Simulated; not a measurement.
# H_i (4-fold void) (+1) in a 96-atom cell of MgH2 (P4_2/mnm), part 2 of 2

One charge state (+1) of a self-interstitial in MgH2 (P4_2/mnm), run in a cell of 96 host atoms with 1 H put in.

Plane-wave PAW DFT, PBEsol; relaxation and single points of a defect supercell at fixed charge in a uniform background.

So far. Step 2 (Relaxing the atoms, PBEsol): Among the atoms that came to bonding distance: H44–H97 0.79 Å (from 1.79).

## Step 3: Single point

Level of this step: plane-wave PAW DFT, PBEsol; single point of a charged defect supercell on the structure relaxed with PBEsol.

This run also reports how far each state near the gap is spread.

qp1.point/input.yaml

```yaml
crystal:
  checkpoint: "../qp1.relax_smeared.run"
  host: checkpoint
total_charge: 1
basis:
  ecutwfc: 420
  xc_grid: 2
hamiltonian:
  xc: pbesol
kpoints:
  mp_grid: { grid: [1, 1, 1] }
scf:
  occupations: { method: fermi_dirac, width: 0.01 }
  max_iter: 100
output:
  forces: true
  eigenvalues: true
  charged_corrections:
    epsilon: [4.16, 4.16, 4.21]
    static_epsilon: [11.89, 11.89, 8.5]
    defect_position: [0.4375, 0.6875, 0.5625]
  eigenstates: { localisation: true }
  populations: true
  band_densities: [{ bands: [v1, v1] }, { bands: [c1, c1] }]
  write_density: true
  write_potential: true
  volumetric_format: npy
  elf: true
checkpoint:
  read: "../qp1.relax_smeared.run"
  write: "../qp1.point.run"
  compress: false
  write_wavefunctions: false
  write_every: 100000
```

The run is started by

```sh
$ dft run input.yaml --threads 4 --pin off --max-ram 7536MiB --backend cpu --events-out ev --progress --plain --runs-dir out
```

Numbers of over 12 decimals in the logs are rounded to 6 here.

Output:

```text
[...]
crystal.checkpoint: the structure is that of <dir>, a `relax` run, at its step 12: its result, under pbesol at a charge of 1 e; 97 atoms read, 0 with a starting moment; crystal.structure_sha256 for this input is
[...]
Crystal: 97 atoms, lattice volume = 964.652 Å³
Basis set: ecut = 420 eV, 18765 PW (Γ), exchange–correlation on 150×150×180 points (8 copies of the dense FFT grid, shifted against one another)
Bands: 289, of which v1, the nominal top of the filled ones, is band 192 counted from 1 (191 counted from 0)
Symmetry: 1 space group operations
[...]
k-points: 1
[...]
SCF iter   1: F=—  HF=-62223.610744 eV  |F-HF|=—  |Δ(HF+E_count)|=         —  Δρ=7.41e-7  dr2=5.99e-9  ethr=4.93e-12  ⟨swp⟩=5.0  Hψ=679  notcnv=0
[...]
SCF iter   2: F=-62223.610744 eV  HF=-62223.610744 eV  |F-HF|=1.40e-9  |Δ(HF+E_count)|=   1.84e-9  Δρ=4.31e-7  dr2=2.11e-9  ethr=1.56e-12  ⟨swp⟩=6.0  Hψ=1123  notcnv=0
SCF 1 converged in 2 iterations: F = -62223.610744 eV  dr2 = 2.11e-9
[...]
SCF converged after 2 iterations
Free energy (F): -62223.610744 eV
[...]
Internal energy: -62223.610744 eV  (E = F + TS)
E sigma→0 (E₀):  -62223.610744 eV
Fermi energy:    3.811209 eV
[...]
--- Forces (eV/Å), atoms counted from 1 ---
  atom   1  Mg     0.00134288    -0.00168860     0.00017869
  atom   2  Mg     0.00172643     0.00054652    -0.00011395
  [... 23 atoms left out ...]
  atom  26  Mg    -0.00089566     0.00145810     0.00249565
  [... 13 atoms left out ...]
  atom  40  Mg    -0.00173429     0.00706854    -0.00177111
  [... 1 atom left out ...]
  atom  42  H     -0.00071478    -0.00223648     0.00012680
  [... 1 atom left out ...]
  atom  44  H      0.00338431    -0.00114576     0.00339478
  [... 37 atoms left out ...]
  atom  82  H     -0.00012351     0.00054013     0.00101371
  atom  83  H     -0.00095439    -0.00138493     0.00094340
  [... 1 atom left out ...]
  atom  85  Mg     0.00153513     0.00106035     0.00101525
  [... 1 atom left out ...]
  atom  87  Mg     0.00126144     0.00181688     0.00063900
  [... 5 atoms left out ...]
  atom  93  H     -0.00137007    -0.00183833    -0.00248006
  [... 3 atoms left out ...]
  atom  97  H     -0.00381837     0.00202782    -0.00294291
  max |Σ_I F_I| component: 8.15e-6 eV/Å
[...]
F Makov-Payne    = n/a  (the rows are of the electrons' constant alone; dft place-levels tells what screens the charge)
[...]
--- Band table (eV) ---
[...]
--- Löwdin populations: 97 sites ---
  site symbol       q [e]
     0     Mg      8.5604
     1     Mg      8.5612
  [... 23 atoms left out ...]
    25     Mg      8.5697
  [... 13 atoms left out ...]
    39     Mg      8.5738
  [... 1 atom left out ...]
    41      H      1.6633
  [... 1 atom left out ...]
    43      H      1.0170
  [... 37 atoms left out ...]
    81      H      1.6690
    82      H      1.6730
  [... 1 atom left out ...]
    84     Mg      8.5677
  [... 1 atom left out ...]
    86     Mg      8.5655
  [... 5 atoms left out ...]
    92      H      1.6692
  [... 3 atoms left out ...]
    96      H      1.0160
  spilling = 0.006911 (of n_electrons = 384.000000)
--- Band densities, each state counted as filled ---
  window                                       electrons  max residual (eV)  cut levels
  bands: [v1, v1]                               2.000000            5.4e-10           0
  bands: [c1, c1]                               2.000000             6.5e-6           0
```

Elapsed: 3.6 s, on 4 threads of Intel Xeon Platinum 8375C at 2.90GHz (Ice Lake), shared host; peak memory 1.2 GiB; 12 s of CPU time.

States next to the filling edge at the first k-point, on the run's own zero (eigenstates.tsv). The participation number counts the atoms that a state is spread over, of 97; bands count from 0.

```tsv
spin	band	energy (eV)	occupation	participation	largest share on	share
both	186	1.740	2.00	27.2	H8	0.06
both	187	1.741	2.00	33.4	H20	0.05
both	188	1.749	2.00	25.0	H83	0.06
both	189	1.772	2.00	26.1	H43	0.09
both	190	1.906	2.00	38.2	H68	0.04
both	191	1.964	2.00	39.4	H22	0.03
both	192	5.663	0.00	76.1	Mg63	0.03
both	193	5.668	0.00	77.0	Mg85	0.02
both	194	5.749	0.00	59.2	H44	0.06
both	195	5.867	0.00	86.4	H68	0.02
both	196	6.269	0.00	64.6	H97	0.04
```

Under PBEsol at the zone centre alone, the highest filled state is spread over 39 of 97 atoms, and the lowest empty one, 3.70 eV above it, is spread over 76 of 97 atoms.

Löwdin populations of the atoms near the centre, and their excess over far atoms of the same element, which can also hold differences between inequivalent host sites (the log counts sites from 0):

```tsv
atom	distance from the centre (Å)	electrons	excess
H97	1.41	1.016	-0.655
H93	1.73	1.669	-0.002
H42	1.75	1.663	-0.008
H83	1.77	1.673	0.002
H44	2.11	1.017	-0.654
Mg87	2.37	8.566	0.002
Mg26	2.40	8.570	0.006
Mg85	2.59	8.568	0.004
```

Smooth density of the highest filled band in the bc plane at fractional x = 0.437, through the centre, with atoms of H within 0.45 Å of it.

Values in units of 1e-2 Å⁻³, 13 rows by 16 columns, each cell a mean:
```
0.2 0.0 0.0 0.0 0.0 0.0 0.2 0.5 0.3 0.0 0.0 0.0 0.0 0.0 0.2 0.5
1.1 0.3 0.0 0.0 0.0 0.0 0.2 0.9 1.3 0.4 0.0 0.0 0.0 0.0 0.2 0.9
0.3 0.2 0.0 0.0 0.0 0.0 0.1 0.2 0.3 0.3 0.1 0.0 0.0 0.0 0.1 0.1
0.5 0.1 0.0 0.0 0.0 0.0 0.3 0.9 0.6 0.1 0.0 0.0 0.0 0.0 0.3 0.9
1.0 0.3 0.0 0.0 0.0 0.0 0.1 0.6 1.1 0.4 0.0 0.0 0.0 0.0 0.1 0.7
0.2 0.1 0.0 0.0 0.0 0.0 0.0 0.0 0.2 0.2 0.0 0.0 0.0 0.0 0.0 0.1
0.1 0.0 0.0 0.0 0.0 0.0 0.1 0.2 0.1 0.0 0.0 0.0 0.0 0.0 0.2 0.2
0.8 0.1 0.0 0.0 0.0 0.0 0.3 1.1 0.9 0.2 0.0 0.0 0.0 0.0 0.3 1.1
0.8 0.3 0.0 0.0 0.0 0.0 0.1 0.5 1.0 0.4 0.0 0.0 0.0 0.0 0.1 0.4
0.1 0.1 0.0 0.0 0.0 0.0 0.2 0.4 0.2 0.1 0.0 0.0 0.0 0.0 0.2 0.4
1.0 0.2 0.0 0.0 0.0 0.0 0.2 1.1 1.2 0.3 0.0 0.0 0.0 0.0 0.2 1.0
0.5 0.3 0.0 0.0 0.0 0.0 0.0 0.2 0.6 0.3 0.1 0.0 0.0 0.0 0.0 0.2
0.0 0.0 0.0 0.0 0.0 0.0 0.0 0.0 0.0 0.0 0.0 0.0 0.0 0.0 0.0 0.0
```
Columns run along b (10.8 Å), rows up along c (12.7 Å). Atoms in or near the plane, at fractional coordinates: H at (0.28, 0.12), H at (0.28, 0.62), H at (0.78, 0.12), H at (0.77, 0.66), H at (0.77, 0.59).

Smooth density of the lowest empty band in the bc plane at fractional x = 0.437, through the centre, with atoms of H within 0.45 Å of it.

Values in units of 1e-3 Å⁻³, 13 rows by 16 columns, each cell a mean:
```
6.5 8.5 7.3 3.0 0.5 0.1 1.0 3.9 6.5 8.4 6.9 2.7 0.4 0.0 0.9 3.9
1.5 2.4 2.7 2.1 0.7 0.1 0.2 0.5 1.4 2.2 2.6 2.0 0.6 0.2 0.4 0.6
2.9 1.5 0.6 0.2 0.1 0.1 0.4 1.6 2.1 1.5 0.8 0.3 0.1 0.1 0.9 2.7
2.9 4.2 3.7 1.7 0.2 0.2 0.4 0.5 1.6 3.4 4.4 3.6 0.8 0.1 0.4 0.9
2.2 1.0 2.1 2.4 0.7 0.6 2.3 3.6 2.3 0.8 2.2 4.1 1.8 0.8 3.5 4.4
6.9 5.3 1.4 0.4 0.2 0.4 2.3 3.4 6.2 4.9 1.1 0.5 0.4 1.0 5.9 7.9
6.6 8.5 8.1 2.5 0.3 0.1 1.3 3.2 5.2 8.6 5.9 1.7 0.2 0.2 2.8 7.2
4.3 6.2 7.4 5.0 1.5 0.1 0.1 1.0 3.0 4.5 4.8 3.0 0.7 0.1 0.3 1.5
1.6 0.8 0.9 1.1 0.7 0.1 0.4 1.0 0.9 0.5 0.5 0.5 0.3 0.2 1.0 2.2
4.0 4.1 2.6 0.9 0.1 0.0 0.2 1.1 2.8 3.1 2.2 0.9 0.1 0.0 0.3 1.7
0.9 2.0 3.5 2.8 0.7 0.2 0.8 0.9 0.7 1.9 3.4 3.0 0.8 0.3 1.2 1.6
5.4 2.0 0.5 0.9 0.4 0.6 2.3 3.4 3.7 1.3 0.6 1.3 0.7 0.5 2.7 4.6
5.5 7.9 3.4 0.5 0.0 0.5 2.7 3.4 5.2 6.8 2.7 0.4 0.1 0.3 2.5 3.4
```
Columns run along b (10.8 Å), rows up along c (12.7 Å). Atoms in or near the plane, at fractional coordinates: H at (0.28, 0.12), H at (0.28, 0.62), H at (0.78, 0.12), H at (0.77, 0.66), H at (0.77, 0.59).

ELF in the bc plane at fractional x = 0.437, through the centre, with atoms of H within 0.45 Å of it. It is the smooth field of the valence electrons, not physical close to the nuclei.

Ten even steps from '_' (0.32 × 1e-1) to '@' (9.98 × 1e-1), each cell a mean:
```
__..____==##**--..____..::::..________==##**--______..----..
**::____--##%%##--____..++%%%%++::____==%%@@##::____..**@@%%
@@@@++....==####--__..__..**@@@@@@++....==####--__....::##@@
@@@@%%--____..--::__..--::..++@@@@%%==____..--::__..--::..**
==****--______________....____==****--______________....____
......____....__________......::....______..________........
%%==..__..**%%##++..__..++%%@@%%++..____--####++..__::##@@@@
@@@@++....##@@@@@@%%--..::##@@@@@@**..__==@@@@@@##::..==%%@@
@@@@%%--__--%%@@@@@@%%--__..++%%@@%%==__::%%@@@@@@**....--##
..--==::____::##@@@@@@==______..--==--____::##@@@@##::______
::..__________..--++**--__..::::______________--++==..____..
----::____..________________..--::____::::..______________..
..::::____++++--..____..----..________++##**--..____::==++::
**::______++%%##--____..**@@%%**::____==%%@@##--____::##@@@@
@@@@++..__--**##==______::##@@@@@@++....==####--__..__::##@@
@@@@%%--____..::::__..--::..++@@@@%%==____..--::__::--....**
--++==::______________......__==****--______________....____
::....____....__________..............__....__________....::
%%++..__..**%%##==..__..**%%@@%%++..__..++%%##++::__::**@@@@
@@@@**....##@@@@@@%%--..--%%@@@@@@**....**@@@@@@%%==..--%%@@
%%@@%%--__--%%@@@@@@%%--__::++%%@@%%==__--%%@@@@@@@@--__::++
..--==::____::##@@@@@@==______..==++--____::##@@@@@@++______
::____________..--++**--__..::::____________..--++**==__..--
--::____....________________..--::____....__________..____::
```
Columns run along b (10.8 Å), rows up along c (12.7 Å). Atoms in or near the plane, at fractional coordinates: H at (0.28, 0.12), H at (0.28, 0.62), H at (0.78, 0.12), H at (0.77, 0.66), H at (0.77, 0.59).

From the caveats of place-levels on the PBEsol run of this state at the zone centre alone, each cut to its opening words:

- charge +1: it parts from the run at its places by a charge that spreads by about 3.4 Å along one vector (1.5 Å or more is wide), by its potential at epsilon [4.16, 4.16, [...]
- charge +1: its only k-point is the zone centre, where a defect's energies can be off by tenths of an eV or more
- charge +1: its displacements don't fall off away from the defect: farther atoms stand 0.026 Å off the host's places

## Step 4: What came out

| Quantity | Value |
| --- | --- |
| charge | +1 |
| total moment | none, the run has no spin polarisation |
| energy gained in the first finished relaxation of this state as set up | 2.74 eV, from the start as set up |
| largest displacement from the places given at the start | 1.41 Å |
| neighbours of H97 | H 0.79, Mg 2.23, Mg 2.34, Mg 2.34, H 2.45, H 2.45, H 2.46, H 2.46 Å |
| highest filled state at the first k-point | spread over 39 of 97 atoms |
| lowest empty state at the first k-point | 3.70 eV above it, spread over 76 of 97 atoms |

**Reading.** At charge +1 the cell relaxes by 2.74 eV from its start (a figure that depends in part on that start) in its first finished relaxation; after the last one (PBEsol) atoms stand up to 1.41 Å from the places given at the start; at the first k-point the highest filled state is spread over 39 of 97 atoms and the lowest empty one lies 3.70 eV above it. place-levels (PBEsol) holds charge +1 at 0 μB. The energy fell by 2.739 eV from the randomly displaced start; against the sites as typed, H97 ends farthest off, by 1.41 Å, once the mean shift is taken out. H97 ends 1.41 Å from where it was put, so the defect's name tells the start alone. Against a neutral run at the same places, place-levels reads the difference in charge as wide (3.41 Å where it is widest against the cell, wide from 1.51 Å); the carrier so read can be that of either run. Keep in mind: sampling at the zone centre alone can move energies of charged and open-shell states by tenths of an eV or more in cells of this size; PBEsol makes the gap too small and tends to spread out bound carriers.

[Logs are printed without paths, hosts, clocks, repeated set-up lines and the standing remarks that a program may print on its own settings, such as how far it seeks lower states.]

[Hosts, paths, dates, database ids (printed as entryN), source tags and the programs' standing remarks are cut or masked in the printed files.]

[A defect's name tells the site on which it was built; relaxed atoms can leave that site.]

[For some hosts the program warned that the k-mesh of the response run may be too coarse for force constants and the static dielectric constant; such warnings are not shown here.]
